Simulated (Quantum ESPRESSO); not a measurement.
# EuBPd3 with and without spin polarisation, part 2 of 2

Wanted: the size of the moments of EuBPd3 in the parallel state.

Quantum ESPRESSO 7.5; PBE with U = 6 eV on Eu f (atomic projectors); plane waves with SSSP 1.3 efficiency PBE potentials, no spin-orbit coupling.

So far, absolute magnetization (μB): step 2 (run 1, typed as ferro +) 7.12.

## Step 3: Run 2 (no spin polarisation)

File pw.in:

```
&CONTROL
  calculation = 'scf'
  prefix = 'pwscf'
  outdir = './tmp'
  pseudo_dir = './pseudo'
  disk_io = 'nowf'
  tprnfor = .true.
  tstress = .true.
/
&SYSTEM
  ibrav = 0
  nat = 5
  ntyp = 3
  ecutwfc = 60
  ecutrho = 400
  nbnd = 48
  occupations = 'smearing'
  smearing = 'fd'
  degauss = 0.00734986
/
&ELECTRONS
  conv_thr = 1d-08
  electron_maxstep = 150
  mixing_beta = 0.3
/
ATOMIC_SPECIES
Eu    151.9640 Eu.paw.z_17.atompaw.wentzcovitch.v1.2.upf
B      10.8100 b_pbe_v1.4.uspp.F.UPF
Pd    106.4200 Pd_ONCV_PBE-1.0.oncvpsp.upf
CELL_PARAMETERS angstrom
   4.1960000000    0.0000000000    0.0000000000
   0.0000000000    4.1960000000    0.0000000000
   0.0000000000    0.0000000000    4.1960000000
ATOMIC_POSITIONS crystal
Eu      0.0000000000    0.0000000000    0.0000000000
B       0.5000000000    0.5000000000    0.5000000000
Pd      0.0000000000    0.5000000000    0.5000000000
Pd      0.5000000000    0.0000000000    0.5000000000
Pd      0.5000000000    0.5000000000    0.0000000000
K_POINTS automatic
6 6 6 0 0 0
HUBBARD {atomic}
U Eu-4f 6.0000
```

The run is started by

```bash
$ OMP_NUM_THREADS=1 mpirun -n 4 pw.x -nk 4 -in pw.in > pw.out
```

What it wrote:

```text
[banner, memory and clock lines left out]
Program PWSCF v.7.5 starts

     file Eu.paw.z_17.atompaw.wentzcovitch.v1.2.upf: wavefunction(s)  6S 0P 5D 0D 4F 0F renormalized
     Message from routine setup:
     using ibrav=0 with symmetry is DISCOURAGED, use correct ibrav instead

     bravais-lattice index     =            0
     lattice parameter (alat)  =       7.9293  a.u.
     unit-cell volume          =     498.5435 (a.u.)^3
     number of atoms/cell      =            5
     number of atomic types    =            3
     number of electrons       =        74.00
     number of Kohn-Sham states=           48
     kinetic-energy cutoff     =      60.0000  Ry
     charge density cutoff     =     400.0000  Ry
     scf convergence threshold =      1.0E-08
     mixing beta               =       0.3000
     number of iterations used =            8  plain     mixing
     Exchange-correlation= PBE
                           (   1   4   3   4   0   0   0)
     Hubbard projectors: atomic
     Hubbard parameters of DFT+U (Dudarev formulation) in eV:
     U(Eu-4f) =  6.0000

     Internal variables: lda_plus_u =T, lda_plus_u_kind = 0

     Internal variables: orbital_resolved =F, hub_pot_fix =F, apply_U = F

     celldm(1)=   7.929291  celldm(2)=   0.000000  celldm(3)=   0.000000
     celldm(4)=   0.000000  celldm(5)=   0.000000  celldm(6)=   0.000000

     crystal axes: (cart. coord. in units of alat)
               a(1) = (   1.000000   0.000000   0.000000 )
               a(2) = (   0.000000   1.000000   0.000000 )
               a(3) = (   0.000000   0.000000   1.000000 )

     reciprocal axes: (cart. coord. in units 2 pi/alat)
               b(1) = (  1.000000  0.000000  0.000000 )
               b(2) = (  0.000000  1.000000  0.000000 )
               b(3) = (  0.000000  0.000000  1.000000 )

     PseudoPot. # 1 for Eu read from file:
     Eu.paw.z_17.atompaw.wentzcovitch.v1.2.upf
     Pseudo is Projector augmented-wave + core cor, Zval = 17.0

     PseudoPot. # 2 for B  read from file:
     b_pbe_v1.4.uspp.F.UPF
     Pseudo is Ultrasoft + core correction, Zval =  3.0

     PseudoPot. # 3 for Pd read from file:
     Pd_ONCV_PBE-1.0.oncvpsp.upf
     Pseudo is Norm-conserving, Zval = 18.0

     atomic species   valence    mass     pseudopotential
     Eu               17.00   151.96400     Eu( 1.00)
     B                 3.00    10.81000     B ( 1.00)
     Pd               18.00   106.42000     Pd( 1.00)

     48 Sym. Ops., with inversion, found

   Cartesian axes

     site n.     atom                  positions (alat units)
         1        Eu     tau(   1) = (   0.0000000   0.0000000   0.0000000  )
         2        B      tau(   2) = (   0.5000000   0.5000000   0.5000000  )
         3        Pd     tau(   3) = (   0.0000000   0.5000000   0.5000000  )
         4        Pd     tau(   4) = (   0.5000000   0.0000000   0.5000000  )
         5        Pd     tau(   5) = (   0.5000000   0.5000000   0.0000000  )

     number of k points=    20  Fermi-Dirac smearing, width (Ry)=  0.0073
                       cart. coord. in units 2pi/alat
        k(    1) = (   0.0000000   0.0000000   0.0000000), wk =   0.0092593
        k(    2) = (   0.0000000   0.0000000   0.1666667), wk =   0.0555556
        k(    3) = (   0.0000000   0.0000000   0.3333333), wk =   0.0555556
        k(    4) = (   0.0000000   0.0000000  -0.5000000), wk =   0.0277778
        k(    5) = (   0.0000000   0.1666667   0.1666667), wk =   0.1111111
        [... 15 further k-points ...]

     Dense  grid:    67451 G-vectors     FFT dimensions: (  54,  54,  54)

     Smooth grid:    31439 G-vectors     FFT dimensions: (  40,  40,  40)

     Initial potential from superposition of free atoms

     starting charge      73.9939, renormalised to      74.0000

     STARTING HUBBARD OCCUPATIONS:

     =================== HUBBARD OCCUPATIONS ===================
     ------------------------ ATOM    1 ------------------------
     Tr[ns(  1)] =   6.00000
     [... lines left out ...]
     Number of occupied Hubbard levels =    6.0000

     Atomic wfc used for Hubbard projectors are NOT orthogonalized

     Starting wfcs are   66 randomized atomic wfcs
     Checking if some PAW data can be deallocated...

     Self-consistent Calculation

     iteration #  1     ecut=    60.00 Ry     beta= 0.30
     Davidson diagonalization with overlap
     ethr =  1.00E-02,  avg # of iterations =  2.3

     =================== HUBBARD OCCUPATIONS ===================
     ------------------------ ATOM    1 ------------------------
     Tr[ns(  1)] =   5.97280
     [... lines left out ...]
     Number of occupied Hubbard levels =    5.9728

     Threshold (ethr) on eigenvalues was too large:
     Diagonalizing with lowered threshold

     Davidson diagonalization with overlap
     ethr =  7.70E-04,  avg # of iterations =  2.2

     total energy              =   -1407.24507065 Ry
     estimated scf accuracy    <       0.58733143 Ry

     iteration #  2     ecut=    60.00 Ry     beta= 0.30
     Davidson diagonalization with overlap
     ethr =  7.94E-04,  avg # of iterations =  2.5

     total energy              =   -1405.97077727 Ry
     estimated scf accuracy    <      41.84690768 Ry

     [... further iterations left out ...]

     iteration # 18     ecut=    60.00 Ry     beta= 0.30
     Davidson diagonalization with overlap
     ethr =  1.27E-10,  avg # of iterations =  2.2

     total energy              =   -1407.47330010 Ry
     estimated scf accuracy    <       0.00000002 Ry

     iteration # 19     ecut=    60.00 Ry     beta= 0.30
     Davidson diagonalization with overlap
     ethr =  2.39E-11,  avg # of iterations =  1.9

     End of self-consistent calculation

     =================== HUBBARD OCCUPATIONS ===================
     ------------------------ ATOM    1 ------------------------
     Tr[ns(  1)] =   6.53761
     [... lines left out ...]
     Number of occupied Hubbard levels =    6.5376
     [... lines left out ...]
     the Fermi energy is    19.5048 ev

!    total energy              =   -1407.47330010 Ry
     estimated scf accuracy    <          2.8E-09 Ry
     smearing contrib. (-TS)   =      -0.06939526 Ry
     internal energy E=F+TS    =   -1407.40390484 Ry

     The total energy is F=E-TS. E is the sum of the following terms:
     one-electron contribution =    -313.39645290 Ry
     hartree contribution      =     207.35324085 Ry
     xc contribution           =     -97.98834851 Ry
     ewald contribution        =    -746.36923516 Ry
     Hubbard energy            =       0.76834120 Ry
     one-center paw contrib.   =    -457.77145032 Ry

     convergence has been achieved in  19 iterations

     Forces acting on atoms (cartesian axes, Ry/au):

     atom    1 type  1   force =     0.00000000    0.00000000    0.00000000
     atom    2 type  2   force =     0.00000000    0.00000000    0.00000000
     atom    3 type  3   force =     0.00000000    0.00000000    0.00000000
     atom    4 type  3   force =     0.00000000    0.00000000    0.00000000
     atom    5 type  3   force =     0.00000000    0.00000000    0.00000000

     Total force =     0.000000     Total SCF correction =     0.000000

     Computing stress (Cartesian axis) and pressure

          total   stress  (Ry/bohr**3)                   (kbar)     P=      170.89
   0.00116170   0.00000000   0.00000000          170.89        0.00        0.00
   0.00000000   0.00116170   0.00000000            0.00      170.89        0.00
   0.00000000   0.00000000   0.00116170            0.00        0.00      170.89
```

It took 44 s on 4 MPI ranks of AMD EPYC 7R43, shared host; peak memory 1.1 GiB; 2.9 min of CPU time.

Read from the output:

```yaml
smearing_term_ts: 0.9442 eV
pressure: 17.09 GPa
final_state: non-magnetic (no spin polarisation)
```

## Step 4: Energies of the orders

An order is kept where moments of 0.15 μB or more survive with the typed signs; meshes match where a doubled cell samples the same k points as the first cell.

Orders:

```csv
start,final state,typed order kept,energy over the lowest (meV a seeded atom),largest site moment (μB),net moment (μB a cell of the first run),mesh matched,CPU time (s)
ferro +,ferromagnetic,yes,0,6.824,7.042,yes,317.6
no spin polarisation,non-magnetic,-,16085,0,0,yes,173.9
```

## Step 5: Occupations of the corrected shells in the lowest state

Occupations of the Hubbard shells:

```csv
block,type,shell,spin,electrons,occupation numbers
1,Eu,4f,up,6.892,0.976 0.976 0.976 0.990 0.990 0.990 0.995
1,Eu,4f,down,0.0245,0.003 0.003 0.003 0.003 0.004 0.004 0.004
```

## Step 6: Results

```
state found                              : ferromagnetic (from ferro +)
largest site moment                      : 6.82 μB
state without moments (under the same U) : 16085 meV a seeded atom higher
```

Under a U the spinless run pays the Hubbard penalty of a partly filled shell, so its energy overstates what forming the moments gains. No opposed start was run, so this says nothing of the order that the crystal takes. The 4f shell is half filled, so the spin-only picture is fair. Energies are free energies at an electronic temperature of 1160 K, which lowers moments and differences where the moments are itinerant. In another run degenerate orbitals of a corrected shell are partly filled, so under the U its energy may be too high.

[Logs and program files are shortened in this print: banners, set-up blocks, solver, clock and traceback lines can be left out without a mark of their own.]

[Logs are printed without paths, hosts, clocks, repeated set-up lines and the standing remarks that a program may print on its own settings, such as how far it seeks lower states.]

[Hosts, paths, dates, database ids (printed as entryN), source tags and the programs' standing remarks are cut or masked in the printed files.]

[Where a cell is said to come from a database of computed structures, the database is the Materials Project.]
